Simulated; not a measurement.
# Quasiparticle gap of Te2Mo (P6_3/mmc)

Wanted: the gap of Te2Mo (P6_3/mmc) with a many-body correction, and the time that it takes.

Method: PBE, then G0W0 on it, plane waves, PAW.

**What was measured.**

- Gap 0.96 ± 0.02 eV: smallest (indirect) quasiparticle gap from STS band onsets; scanning tunneling spectroscopy; 77 K; bulk crystal (um-thick flakes cleaved in ultrahigh vacuum) (“Surface transport and band gap structure of exfoliated 2H-MoTe2 crystals”, 2014, arxiv:1407.1219).

- Gap 1.06 eV: direct gap at K (A transition); photoreflectance; 295 K; bulk crystal (commercial Bridgman-grown bulk crystal) (“Photoacoustic and modulated reflectance studies of indirect and direct band gap in van der Waals crystals”, 2017, pmc:5684221).

- Gap 0.88 ± 0.05 eV: indirect optical gap from extrapolated square root of absorption; phonon energy not resolved; optical transmission spectroscopy; 300 K; bulk crystal (exfoliated flakes 32 nm to 20 um thick, from chemical vapour transport crystal) (“Surface transport and band gap structure of exfoliated 2H-MoTe2 crystals”, 2014, arxiv:1407.1219).

- Gap 0.94 eV: indirect optical gap from PL (phonon-assisted emission peak); photoluminescence; 300 K; bulk crystal (thick exfoliated flake, about 50 layers or more) (“Direct versus indirect band gap emission and exciton-exciton annihilation in atomically thin molybdenum ditelluride (MoTe2)”, 2016, arxiv:1602.03071).

- Gap 1.03 eV: direct optical gap (A exciton hot luminescence) from PL; photoluminescence; 300 K; bulk crystal (thick exfoliated flake, about 50 layers or more) (“Direct versus indirect band gap emission and exciton-exciton annihilation in atomically thin molybdenum ditelluride (MoTe2)”, 2016, arxiv:1602.03071).

This is a selection; 1 further report is not listed.

### 1. Starting point

It takes space group P6_3/mmc (No. 194, hexagonal). Conventional cell: a = 3.518 Å, b = 3.518 Å, c = 13.974 Å, α = 90.00°, β = 90.00°, γ = 120.00°. Nearest to Te lie 3 Mo at 2.72 Å. Nearest to Mo lie 6 Te at 2.72 Å. Farther neighbours and most contacts between anions are not listed.

The cell and positions come from the Crystallography Open Database and are kept as given unless a step says otherwise. Spin-orbit coupling is left out unless a step names it. The default PAW set here is soft_2. Its files were made with PBE.

### 2. The PBE band structure

Levels along a band path and on the mesh show where this functional puts the band edges.

This step: DFT, PBE, plane waves, PAW.

File input.yaml:

```yaml
crystal:
  lattice:
    - [3.5182, 0.0, 0.0]
    - [-1.7591, 3.0468505756, 0.0]
    - [0.0, 0.0, 13.9736]
  atoms:
    - { symbol: Te, position: [0.3333333333, 0.6666666667, 0.621] }
    - { symbol: Te, position: [0.6666666667, 0.3333333333, 0.121] }
    - { symbol: Te, position: [0.3333333333, 0.6666666667, 0.879] }
    - { symbol: Te, position: [0.6666666667, 0.3333333333, 0.379] }
    - { symbol: Mo, position: [0.3333333333, 0.6666666667, 0.25] }
    - { symbol: Mo, position: [0.6666666667, 0.3333333333, 0.75] }
kpoints:
  mp_grid: { grid: [12, 12, 2] }
  band_path:
    path:
      - [[0.0, 0.0, 0.0], [0.4999999999997, 4.585325787641e-13, 0.0], [0.3333333333331, 0.333333333334, 0.0], [0.0, 0.0, 0.0], [0.0, 0.0, 0.5], [0.4999999999997, 4.585325787641e-13, 0.5], [0.3333333333331, 0.333333333334, 0.5], [0.0, 0.0, 0.5]]
      - [[0.4999999999997, 4.585325787641e-13, 0.5], [0.4999999999997, 4.585325787641e-13, 0.0]]
      - [[0.3333333333331, 0.333333333334, 0.5], [0.3333333333331, 0.333333333334, 0.0]]
    npoints: 10
hamiltonian:
  xc: pbe
scf:
  occupations: { method: fermi_dirac, width: 0.02 }
  n_extra_bands: 6
output:
  forces: true
  stress: true
  eigenvalues: true
  write_density: true
  write_potential: true
  elf: true
  volumetric_format: npy
```

On the command line:

```sh
$ dft run input.yaml --threads 3 --pin off --max-ram 64512MiB --backend cuda --events-out ev --progress --plain --runs-dir out --devices 1 --max-vram 24GiB  # rebuilt from the run's record
```

Numbers of over 12 decimals in the logs are rounded to 6 here.

The program printed:

```text
scf.n_extra_bands = 6 over 46 filled bands (N_el = 92.0): the run solves 52 bands
GPUs: using 1 of 1 available (devices: 1).
Engine: dft, x86_64-unknown-linux-gnu
Pseudopotentials: kind: paw
Pseudopotential: Te, paw, valence charge 16, recommended cutoff 420 eV (normal), Te.paw
Pseudopotential: Mo, paw, valence charge 14, recommended cutoff 420 eV (normal), Mo.paw
Functional definition: PBE
  parameter kappa = 0.804
  parameter beta = 0.066725
  exchange = pbe_x(kappa = kappa, mu = beta*pi^2/3)
  correlation = pbe_c(beta = beta)
device memory: the entry about to start is reckoned to put 4.5 GiB on a device that reports 70.4 GiB free (of which the cap on the GPU budget leaves the run 24.0 GiB)
GPU FFT provider: cuFFT
GPU libraries: cuBLAS 13.8.1, cuFFT 12.4.0, cuSOLVER 12.3.2
Crystal: 6 atoms, lattice volume = 149.789 Å³
Basis set: ecut = 420 eV, 2909 PW (Γ), exchange–correlation on 48×48×192 points (8 copies of the dense FFT grid, shifted against one another)
Bands: 52, of which v1, the nominal top of the filled ones, is band 46 counted from 1 (45 counted from 0)
Symmetry: 24 space group operations
Space group: P63/mmc (ITA 194), of the structure as read, at distance tolerance 5.3e-5 Å
k-points: 38 of 288
Non-local potential: Te, projectors of the file, l = 0: 2, l = 1: 2, l = 2: 2, l = 3: 2
Non-local potential: Mo, projectors of the file, l = 0: 3, l = 1: 2, l = 2: 2, l = 3: 1
PAW form: soft (Blöchl's): semilocal exchange-correlation on the pseudo side does not see the compensation charge
PAW one-centre angular grid: Te, 590 points (default); XC on 64 Gauss nodes
PAW one-centre angular grid: Mo, 590 points (default); XC on 64 Gauss nodes
Initial density: superposition of atomic densities (neutral atoms: chi_scale 0, normalization atom), corrected by the library's trained network
Initial wavefunctions: pseudopotential atomic-orbital guess
GPU buffer pool allocated for 55296 grid points (all kernels)
GPU transforms: local potential and band sums: pruned to the plane-wave sphere, on 24×24×96
Functional: x = pbe(κ = 0.804, μ = 0.219515), c = pbe(β = 0.066725)
SCF iter   1: F=—  HF=-37833.381617 eV  |F-HF|=—  |Δ(HF+E_count)|=         —  Δρ=4.18e-3  dr2=8.58e-3  ethr=1.77e-3  ⟨swp⟩=7.2  Hψ=7639  notcnv=0
preconditioner: auto → Resta (q_TF=auto, 2.515 Å⁻¹)  ε∞=9.0  [insulator: Δε(μ)=0.767 eV  Ē_g=6.427 eV  σ=0.020 eV  W_gap=1.00  n_scr=52 (ndim 8)  ℏωp=18.2 eV  f_vac=0.021  D(μ)=0.00/eV (n_scr^D=0)  ε∞_Penn≈9.0]
SCF iter   2: F=—  HF=-37833.389585 eV  |F-HF|=—  |Δ(HF+E_count)|=   7.97e-3  Δρ=2.48e-3  dr2=2.89e-3  ethr=9.32e-6  ⟨swp⟩=2.0  Hψ=3248  notcnv=0  defer=19
SCF iter   3: F=—  HF=-37833.394180 eV  |F-HF|=—  |Δ(HF+E_count)|=   4.59e-3  Δρ=8.75e-4  dr2=2.43e-3  ethr=3.14e-6  ⟨swp⟩=2.0  Hψ=2839  notcnv=0  defer=19
SCF iter   4: F=—  HF=-37833.394467 eV  |F-HF|=—  |Δ(HF+E_count)|=   2.87e-4  Δρ=1.36e-4  dr2=2.08e-5  ethr=2.64e-6  ⟨swp⟩=2.0  Hψ=2351  notcnv=0  defer=19
SCF iter   5: F=—  HF=-37833.394568 eV  |F-HF|=—  |Δ(HF+E_count)|=   1.01e-4  Δρ=5.00e-5  dr2=4.60e-6  ethr=2.26e-8  ⟨swp⟩=2.0  Hψ=2633  notcnv=0  defer=19
SCF iter   6: F=—  HF=-37833.394577 eV  |F-HF|=—  |Δ(HF+E_count)|=   9.05e-6  Δρ=1.49e-5  dr2=3.82e-7  ethr=5.00e-9  ⟨swp⟩=2.0  Hψ=2632  notcnv=0  defer=19
SCF iter   7: F=-37833.394578 eV  HF=-37833.394578 eV  |F-HF|=2.40e-8  |Δ(HF+E_count)|=   4.62e-7  Δρ=4.85e-6  dr2=4.40e-8  ethr=1.09e-10  ⟨swp⟩=14.0  Hψ=17626  notcnv=0
SCF 1 converged in 7 iterations: F = -37833.394578 eV  dr2 = 4.40e-8
  greatest PAW one-centre occupation: 0.998 electrons in one spin orbital (limit 2), on the Mo atom at site 5 (counted from 0), in its partial waves of l = 0
device memory: the entry about to start is reckoned to put 7.7 GiB on a device that reports 70.2 GiB free (of which the cap on the GPU budget leaves the run 24.0 GiB)
NSCF: frozen V_eff on 93 k-points, pencils in batches of 32, up to order 232
SCF converged after 7 iterations
Free energy (F): -37833.394578 eV
Harris-Foulkes:  -37833.394578 eV  (|F-HF|=2.40e-8)
Internal energy: -37833.394578 eV  (E = F + TS)
E sigma→0 (E₀):  -37833.394578 eV
Fermi energy:    12.834912 eV
--- Per-component energies (eV) ---
  E_band       = -1144.058226
  E_kinetic    = 1609.780800
  E_local      = -7394.322794  (includes V_loc(G=0)·N_el)
  E_nonlocal   = -952.599154
  E_hartree    = 4140.462882
  E_xc         = -866.129612
  E_vxc        = -877.432876  (∫ρ·V_xc dr)
  E_paw        = -25053.964484  (= ΣΔE_a)
  E_vpaw       = -1810.417565  (= ΣTr[D̂ρ^β])
  E_aug_tail   = -0.000600  (compensation charges beyond the density's cutoff)
  E_ewald      = -9316.621616
  E_smearing   = -0.000000  (= −TS)
  E_closure    = 0.000000  (closes the sum)
  Σ components = -37833.394578   (vs F -37833.394578, Δ=0.00e0)
--- Forces (eV/Å), atoms counted from 1 ---
  atom   1  Te    -0.00000000     0.00000000    -0.17462747
  atom   2  Te     0.00000000    -0.00000000    -0.17462747
  atom   3  Te    -0.00000000     0.00000000     0.17462747
  atom   4  Te    -0.00000000    -0.00000000     0.17462747
  atom   5  Mo     0.00000000     0.00000000     0.00000000
  atom   6  Mo     0.00000000    -0.00000000     0.00000000
  max |Σ_I F_I| component: 8.10e-18 eV/Å
--- Stress (GPa, compression-positive) ---
        2.702802       0.000000       0.000000
        0.000000       2.702802       0.000000
        0.000000       0.000000       3.381628
  P = ⅓ Tr σ = 2.9291 GPa (29.291 kbar)
--- Band table (eV; the first three rows and the last of 38) ---
  k-point 0: bands = [... 42 lower, 11.4638, 11.4638, 12.1535, 12.4780, 15.3792, 15.3792, 15.5121, 15.5121, ... 2 higher]
  k-point 1: bands = [... 42 lower, 11.4462, 11.4462, 12.3965, 12.3965, 15.4169, 15.4169, 15.4169, 15.4169, ... 2 higher]
  k-point 2: bands = [... 42 lower, 11.4408, 11.4544, 12.3437, 12.3773, 15.0207, 15.1271, 15.1648, 15.2922, ... 2 higher]
  k-point 37: bands = [... 42 lower, 10.4831, 10.4831, 12.2661, 12.2661, 13.4573, 13.4573, 14.1038, 14.1038, ... 2 higher]
```

Run time: 6.1 s. Hardware: 1 × NVIDIA H100 80GB HBM3 (shared by 3 runs) with 3 threads of AMD EPYC 7R13 (Zen 3), shared host; peak memory 1.1 GiB; 8.1 s of CPU time.

Numbers from this step:

```yaml
pressure: 2.929 GPa
filled_bands: 46
gap: 0.7093 eV
valence_top_at: Γ
conduction_bottom_at: k = (0.200, 0.200, 0.000)
least_direct_gap: 1.041 eV
```

Over mesh and path the gap is 0.709 eV, from k = Γ to k = (0.200, 0.200, 0.000). The least direct gap found is 1.041 eV, at k = (0.333, 0.333, 0.000). On the 12×12×2 mesh alone the same run gives 0.760 eV, so that mesh misses an edge of PBE: 0.760 − 0.709 = +0.051 eV.

Electronic bands along the path, in eV, zero at the top of the highest nominally filled band:

```csv
point,band 43,band 44,band 45,band 46,band 47,band 48,band 49,band 50
Γ,-1.01,-1.01,-0.32,0.00,2.90,2.90,3.03,3.03
halfway,-1.14,-1.09,-0.90,-0.84,1.19,1.78,1.87,1.94
M,-1.01,-0.96,-0.60,-0.31,1.26,1.32,1.46,1.79
halfway,-1.94,-1.63,-0.51,-0.27,1.19,1.32,1.75,1.80
K,-1.83,-1.83,-0.31,-0.07,0.97,0.97,1.16,2.17
halfway,-1.10,-0.83,-0.83,-0.68,0.82,1.57,1.59,1.60
Γ,-1.01,-1.01,-0.32,0.00,2.90,2.90,3.03,3.03
halfway,-1.02,-1.02,-0.21,-0.02,2.91,2.91,2.99,2.99
A,-1.03,-1.03,-0.08,-0.08,2.94,2.94,2.94,2.94
halfway,-1.18,-1.18,-0.88,-0.88,1.46,1.46,2.00,2.00
L,-0.97,-0.97,-0.46,-0.46,1.29,1.29,1.64,1.64
halfway,-1.89,-1.89,-0.39,-0.39,1.27,1.27,1.80,1.80
H,-1.99,-1.99,-0.21,-0.21,0.98,0.98,1.63,1.63
halfway,-1.08,-1.08,-0.72,-0.72,1.12,1.12,1.71,1.71
A,-1.03,-1.03,-0.08,-0.08,2.94,2.94,2.94,2.94
jump to L,-0.97,-0.97,-0.46,-0.46,1.29,1.29,1.64,1.64
halfway,-0.99,-0.96,-0.56,-0.36,1.27,1.31,1.51,1.75
M,-1.01,-0.96,-0.60,-0.31,1.26,1.32,1.46,1.79
jump to H,-1.99,-1.99,-0.21,-0.21,0.98,0.98,1.63,1.63
halfway,-1.91,-1.91,-0.28,-0.12,0.98,0.98,1.30,1.99
K,-1.83,-1.83,-0.31,-0.07,0.97,0.97,1.16,2.17
```

Valence density in the ac plane at fractional y = 0.333, with atoms of Te and Mo within 0.2 Å of it. It is the smooth field of the valence electrons, not physical close to the nuclei.

Ten steps, logarithmic in the rise over the least value, from '0' (0 e/Å³) to '9' (14 e/Å³), each cell a mean:
```
00000000000000
12221100000001
22332211100112
22222222222222
22222234565532
21111347888763
21111246777753
22222223444322
22332221111112
22222211000011
11111100000000
00000000000000
00000011222110
10001234566532
21112347999863
21112236888743
22112223333322
22222211111111
22222222222222
21112233455432
21112347899853
21011246899753
10000123444321
00000001111100
```
Columns run along a (3.5 Å), rows up along c (14.0 Å). Atoms in or near the plane, at fractional coordinates: Te at (0.67, 0.12), Te at (0.67, 0.38), Mo at (0.67, 0.75).

Electrostatic potential energy in the ac plane at fractional y = 0.333, with atoms of Te and Mo within 0.2 Å of it. With pseudopotentials it is smooth inside the atoms' cores, unlike the true potential.

Values in eV, 24 rows by 14 columns, each cell a mean:
```
 15  15  15  15  15  16  16  16  16  16  16  16  16  16
 11  10   9   9  11  13  14  15  16  16  16  16  15  13
  6   1  -2  -1   4   9  12  14  15  15  15  15  13  11
  8   5   3   4   7  10  11  12  11  11  11  12  12  11
 11  12  12  12  11   9   4  -8 -16 -20 -19 -11  -1   7
  9  13  14  14  11   3 -14 -33 -34 -34 -34 -33 -25  -5
 10  13  14  14  11   5  -9 -28 -33 -34 -33 -30 -19  -1
 11  10  10  10  11  10   8   3  -3  -7  -5   0   6   9
  7   2   0   1   5   9  12  13  13  14  14  13  13  11
  8   4   1   2   6  10  13  15  15  16  16  15  14  11
 13  12  12  12  13  14  15  16  16  16  16  16  15  14
 16  16  16  16  16  16  16  16  16  16  16  16  16  16
 16  16  16  16  16  15  14  12  11  10  10  12  13  15
 12  14  15  15  13   9   2  -3   2   7   5  -2  -1   6
  8  13  14  14  10   1  -6  16  32  33  32  25   1  -5
 10  13  14  13  11   4  -5   3  18  24  21  10  -4  -1
 11  10  10  10  11  10   8   4   1   0   0   2   6  10
  8   4   2   3   6  10  12  13  13  13  13  13  12  11
  9   6   5   5   8  10  11  12  11  11  11  12  12  11
 11  12  12  12  11   9   4  -2  -1   1   0  -2   1   7
  9  13  14  14  10   2  -6  12  29  32  31  20  -1  -4
  9  13  14  14  11   3  -6   8  26  30  28  17  -2  -3
 14  15  16  15  14  12   8   1  -1  -1  -1   0   4  10
 16  16  16  16  16  16  15  15  14  14  14  14  15  16
```
Columns run along a (3.5 Å; values clipped at the 3rd and 97th percentile), rows up along c (14.0 Å). Atoms in or near the plane, at fractional coordinates: Te at (0.67, 0.12), Te at (0.67, 0.38), Mo at (0.67, 0.75).

[end of part 1 of 3]

[Paths, hosts, dates, memory and timing lines, banners, echoed tables and standing remarks are left out of the program output.]

[Logs are printed without paths, hosts, clocks, repeated set-up lines and the standing remarks that a program may print on its own settings, such as how far it seeks lower states.]

[Runs of the session that timed out or met a known fault of the program may be left out.]

[Cells called generated may have been cut or substituted from an entry of the Crystallography Open Database or the Materials Project.]

[Hosts, paths, dates, database ids (printed as entryN), source tags and the programs' standing remarks are cut or masked in the printed files.]

[Where an RPA ε∞ is given, it is that of the G0W0 mesh and is not shown converged in it. Names of k-points follow the symmetry that the program found, which can be lower than the space group named. Band edges on a path are those of the sampled points; other points can move an edge, and change direct to indirect where valleys lie close.]

[Hybrid gaps are those of their k-mesh and are not shown converged in it.]
